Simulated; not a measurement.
# Charge state +2 of Mg_i (void) in AlN (P6_3mc), part 2 of 2

Aim: the structure, spin and electronic states of Mg_i (void) in AlN (P6_3mc) with charge +2. The model is a cell of 72 host atoms with 1 Mg put in.

Plane-wave PAW DFT, r2SCAN; relaxation and single points of a defect supercell at fixed charge in a uniform background.

So far: Set-up; Relaxation, r2SCAN.

## Step 2: Relaxation, r2SCAN (continued)

Level of this step: plane-wave PAW DFT, r2SCAN; relaxation of all atoms of a defect supercell at fixed charge in a uniform background; PAW set soft_1.

Step by step:

```
step  energy less that of the first step (eV)  largest force component (eV/Å)
   1                                   0.0000                          8.6728
   2                                  -5.1823                          2.7813
   3                                  -6.2900                          0.5131
   4                                  -6.3350                          0.1015
   5                                  -6.3356                          0.0578
   6                                  -6.3373                          0.0199
```

The atoms that moved most (Å, from the sites as typed, ahead of the random displacement, the mean shift of all atoms taken out):

```
atom      dx      dy      dz  length
Al33  -0.001  -0.196  -0.165   0.256
Al65   0.169   0.099  -0.165   0.256
Al41  -0.168   0.097  -0.165   0.255
Al34  -0.085  -0.050   0.101   0.141
Al66   0.001   0.098   0.101   0.141
Al58   0.083  -0.048   0.101   0.140
 N28   0.001  -0.102  -0.064   0.120
 N20   0.089   0.050  -0.064   0.120
```

The largest force component ends at 0.0199 eV/Å, within the tolerance of 0.02 eV/Å. The energy fell by 6.34 eV, counted from the randomly displaced start.

Neighbours of Mg73 at the end:

```
atom  distance (Å)
 N35         1.998
 N67         1.998
 N43         1.998
Al41         2.271
Al33         2.273
Al65         2.274
 N36         2.288
 N68         2.289
 N60         2.292
```

## Step 3: Single point on the relaxed structure

The relaxed structure is kept and the sampling changed to a 2×2×2 shifted mesh. This run also reports how far each state near the gap is spread.

The sampling is now a 2×2×2 shifted mesh.

qp2.point/input.yaml reads:

```yaml
crystal:
  checkpoint: "../qp2.relax.run"
  host: checkpoint
total_charge: 2
basis:
  ecutwfc: 500
  xc_grid: 2
hamiltonian:
  xc: r2scan
  pseudopotentials: { kind: paw, paw: { folder: soft_1 } }
kpoints:
  mp_grid: { grid: [2, 2, 2], shift: [0.5, 0.5, 0.5] }
scf:
  occupations: { method: fermi_dirac, width: 0.01 }
  max_iter: 80
output:
  forces: true
  eigenvalues: true
  charged_corrections:
    epsilon: [4.49, 4.49, 4.72]
    static_epsilon: [8.15, 8.15, 9.65]
    defect_position: [0.666667, 0.666667, 0.345]
  eigenstates: { localisation: true }
  populations: true
  band_densities: [{ bands: [v1, v1] }, { bands: [c1, c1] }]
  write_density: true
  write_potential: true
  volumetric_format: npy
checkpoint:
  read: "../qp2.relax.run"
  write: "../qp2.point.run"
  compress: false
  write_wavefunctions: false
  write_every: 100000
```

Run with:

```sh
> dft run input.yaml --threads 4 --pin off --max-ram 7536MiB --backend cpu --events-out ev --progress --plain --runs-dir out
```

Numbers of over 12 decimals in the logs are rounded to 6 here.

The program printed:

```text
[...]
crystal.checkpoint: the structure is that of <dir>, a `relax` run, at its step 6: its result, under r2scan at a charge of 2 e; 73 atoms read, 0 with a starting moment; crystal.structure_sha256 for this input is
[...]
Crystal: 73 atoms, lattice volume = 748.907 Å³
Basis set: ecut = 500 eV, 18913 PW (Γ), exchange–correlation on 144×144×150 points (8 copies of the dense FFT grid, shifted against one another)
Bands: 221, of which v1, the nominal top of the filled ones, is band 148 counted from 1 (147 counted from 0)
Symmetry: 1 space group operations
[...]
k-points: 4 of 8 (time reversal used)
[...]
Stability of the state it starts from, as read at its close in the unpolarized treatment: not read negative (Ritz values of 1 − χ₀K, real part plus size of imaginary part, from 0.96 to 1.6, by its mixing steps under no symmetry)
[...]
SCF iter   6: F=-35366.757128 eV  HF=-35366.757128 eV  |F-HF|=1.79e-8  |Δ(HF+E_count)|=   1.97e-7  Δρ=2.97e-6  dr2=4.62e-8  dr2_τ=4.83e-9  ethr=3.38e-11  ⟨swp⟩=11.0  Hψ=6215  notcnv=0
SCF 1 converged in 6 iterations: F = -35366.757128 eV  dr2 = 4.62e-8
[...]
SCF converged after 6 iterations
Free energy (F): -35366.757128 eV
[...]
Internal energy: -35366.757128 eV  (E = F + TS)
E sigma→0 (E₀):  -35366.757128 eV
Fermi energy:    9.745183 eV
[...]
--- Forces (eV/Å), atoms counted from 1 ---
  atom   1  Al     0.02448052    -0.01356104    -0.02655332
  atom   2  Al    -0.02888961     0.01390855    -0.01860595
  [... 30 atoms left out ...]
  atom  33  Al     0.03491014     0.00832040    -0.02480232
  [... 1 atom left out ...]
  atom  35  N      0.02520141     0.00184732    -0.00542265
  atom  36  N     -0.03203787     0.01125167     0.02014886
  [... 4 atoms left out ...]
  atom  41  Al     0.03467311    -0.01623128    -0.01865333
  [... 1 atom left out ...]
  atom  43  N      0.04590770    -0.02409061    -0.00052221
  [... 16 atoms left out ...]
  atom  60  N     -0.05321904     0.02989304     0.02137301
  [... 4 atoms left out ...]
  atom  65  Al     0.01125785    -0.03206806    -0.02461019
  [... 1 atom left out ...]
  atom  67  N      0.01496734    -0.02107821    -0.00758848
  atom  68  N     -0.03026066     0.01666815     0.02030755
  [... 4 atoms left out ...]
  atom  73  Mg     0.00851662    -0.00361744     0.02394374
  max |Σ_I F_I| component: 1.08e-1 eV/Å
[...]
F Makov-Payne    = n/a  (the rows are of the electrons' constant alone; dft place-levels tells what screens the charge)
[...]
--- Band table (eV) ---
[...]
[... further k-points left out ...]
--- Löwdin populations: 73 sites ---
  site symbol       q [e]
     0     Al      1.8358
     1     Al      1.8463
  [... 30 atoms left out ...]
    32     Al      1.9436
  [... 1 atom left out ...]
    34      N      6.1026
    35      N      6.0790
  [... 4 atoms left out ...]
    40     Al      1.9434
  [... 1 atom left out ...]
    42      N      6.1022
  [... 16 atoms left out ...]
    59      N      6.0782
  [... 4 atoms left out ...]
    64     Al      1.9436
  [... 1 atom left out ...]
    66      N      6.1026
    67      N      6.0789
  [... 4 atoms left out ...]
    72     Mg      8.2755
  spilling = 0.008354 (of n_electrons = 296.000000)
--- Band densities, each state counted as filled ---
  window                                       electrons  max residual (eV)  cut levels
  bands: [v1, v1]                               2.000000             3.5e-9           0
  bands: [c1, c1]                               2.000000             7.7e-5           0
```

It took 72 s on 4 threads of Arm Neoverse V2, shared host; peak memory 4 GiB.

Under r2SCAN at a 2×2×2 shifted mesh the largest force component on this structure is 0.05 eV/Å.

From eigenstates.tsv, first k-point; energies on the run's zero. The participation number counts the atoms that a state is spread over, of 73; bands count from 0.

```
spin  band  energy (eV)  occupation  participation  largest share on  share
both   142        6.563        2.00           35.9               N24   0.06
both   143        6.586        2.00           37.4               N63   0.05
both   144        6.757        2.00           38.9               N32   0.05
both   145        6.778        2.00           39.2               N16   0.05
both   146        6.808        2.00           35.6               N56   0.05
both   147        6.920        2.00           41.4                N4   0.04
both   148       12.899        0.00           50.1              Al66   0.04
both   149       12.990        0.00           64.7              Al33   0.03
both   150       13.126        0.00           64.0               N60   0.03
both   151       13.261        0.00           63.2              Al34   0.03
both   152       13.344        0.00           65.6              Al65   0.03
```

Under r2SCAN at the first k-point of a 2×2×2 shifted mesh, the highest filled state is spread over 41 of 73 atoms, and the lowest empty one, 5.98 eV above it, is spread over 50 of 73 atoms.

Valence electrons by atom (Löwdin), nearest atoms first, with the excess over far atoms of the same element, which can also hold differences between inequivalent host sites (the log counts sites from 0):

```
atom  distance from the centre (Å)  electrons  excess
Mg73                          0.01      8.275       -
 N35                          1.99      6.103   0.047
 N67                          1.99      6.103   0.047
 N43                          2.00      6.102   0.046
Al33                          2.27      1.944   0.100
Al65                          2.28      1.944   0.100
Al41                          2.28      1.943   0.100
 N36                          2.30      6.079   0.023
```

Smooth density of the highest filled band in the ac plane at fractional y = 0.667, through the centre, with atoms of Mg within 0.45 Å of it.

Ten steps, logarithmic in the rise over the least value, from '0' (-0.17 × 1e-3 Å⁻³) to '9' (4.49 × 1e-3 Å⁻³), each cell a mean:
```
45689986445678764445688754
44678875444567754344577654
44678875444567654344677654
34567654334556543334566543
34566654334555543334555543
45799875445677654445787654
46899976445788754446888654
45788765445777654346787654
45788865445677654345777654
34677754334566544334666543
33455544334455543334455443
44678865444667654445677654
45689875445677654345677754
34678875334567654344577643
44678865444567754545677654
34456654333455554444565543
34566654334556554045565443
45799875445678765556787654
45799875445677765446787654
34688764334567654345777544
34688865334678764445787643
34577754334566654345666543
34456654334455543334555544
45678876545677764445678765
```
Columns run along a (9.3 Å), rows up along c (10.0 Å). Atoms in or near the plane, at fractional coordinates: Mg at (0.67, 0.34).

Smooth density of the lowest empty band in the ac plane at fractional y = 0.667, through the centre, with atoms of Mg within 0.45 Å of it.

Ten steps, logarithmic in the rise over the least value, from '0' (0.02 × 1e-2 Å⁻³) to '9' (3.77 × 1e-2 Å⁻³), each cell a mean:
```
22101112332112102221022112
21101112221012112332012112
22211122332111234443322222
33322233333323455555433333
43322334443334556655433444
33211133433223455554322334
32101012332123334432132123
32101012221022134543122012
43311133443223467776421234
55433345554445788988754445
66543455655446899999865556
65542345555335789999853455
44321134443123578987522234
43112213332134346764244213
44212113444223211022454234
55432234565432213323443355
66542345666542222423433466
65531245666542233333323566
54321134555532112221123455
43211013444443212210123344
43221123444443333222122344
44332234444443333333222344
44332334444332333333222344
33321123443210123332112233
```
Columns run along a (9.3 Å), rows up along c (10.0 Å). Atoms in or near the plane, at fractional coordinates: Mg at (0.67, 0.34).

Electrostatic potential energy in the ac plane at fractional y = 0.667, through the centre, with atoms of Mg within 0.45 Å of it. With pseudopotentials it is smooth inside the atoms' cores, unlike the true potential.

Ten even steps from '0' (-2 eV) to '9' (12 eV), each cell a mean:
```
98631268998521378987411579
99865689999765689998755799
99988899999988899999888899
99987889999877789998877889
98754568888643578887534578
88630257887510368887411478
98731268998632478997522579
99865689999865789999756799
99988899999988899999888899
99877789998777889999877789
88743468887533578887633578
87520157886411467877411368
98631268988533566666533578
99865689999865552124656799
99988899999987510000578999
99887789999987500000478899
88753468888766410000466778
87620257887533442113543467
88631268887522566667632468
99865689998654689998754678
99988899999877899999877889
99887789998877789998877789
88743468887643578887534678
88520157887410268886300478
```
Columns run along a (9.3 Å; values clipped at the 3rd and 97th percentile), rows up along c (10.0 Å). Atoms in or near the plane, at fractional coordinates: Mg at (0.67, 0.34).

From the caveats of place-levels on the r2SCAN run of this state at a 2×2×2 shifted mesh, each cut to its opening words:

- charge +2: it parts from the run at its places by a charge that spreads by about 3 Å along one vector (1.4 Å or more is wide), by its potential at epsilon [4.49, 4.49, [...]
- charge +2: its displacements don't fall off away from the defect: farther atoms stand 0.025 Å off the host's places

## Step 4: What came out

| Item | Value |
| --- | --- |
| charge | +2 |
| total moment | none, the run has no spin polarisation |
| energy gained in the first finished relaxation of this state as set up | 6.34 eV, from the start as set up |
| largest displacement from the places given at the start | 0.26 Å |
| neighbours of Mg73 | N 2.00, N 2.00, N 2.00, Al 2.27, Al 2.27, Al 2.27, N 2.29, N 2.29, N 2.29 Å |
| highest filled state at the first k-point | spread over 41 of 73 atoms |
| lowest empty state at the first k-point | 5.98 eV above it, spread over 50 of 73 atoms |

In words: At charge +2 the cell relaxes by 6.34 eV from its start (a figure that depends in part on that start) in its first finished relaxation; after the last one (r2SCAN) atoms stand up to 0.26 Å from the places given at the start; at the first k-point the highest filled state is spread over 41 of 73 atoms and the lowest empty one lies 5.98 eV above it. place-levels (r2SCAN) holds charge +2 at 0 μB, and puts (+2/+1) at 4.45 eV above the valence top, with a gap of 4.88 eV. The energy fell by 6.337 eV from the randomly displaced start; against the sites as typed, Al33 ends farthest off, by 0.26 Å, once the mean shift is taken out. Against a neutral run at the same places, place-levels reads the difference in charge as wide (3.02 Å where it is widest against the cell, wide from 1.40 Å); the carrier so read can be that of either run. Keep in mind: r2SCAN makes the gap too small and tends to spread out bound carriers.

[Logs are printed without paths, hosts, clocks, repeated set-up lines and the standing remarks that a program may print on its own settings, such as how far it seeks lower states.]

[Hosts, paths, dates, database ids (printed as entryN), source tags and the programs' standing remarks are cut or masked in the printed files.]

[A defect's name tells the site on which it was built; relaxed atoms can leave that site.]

[For some hosts the program warned that the k-mesh of the response run may be too coarse for force constants and the static dielectric constant; such warnings are not shown here.]
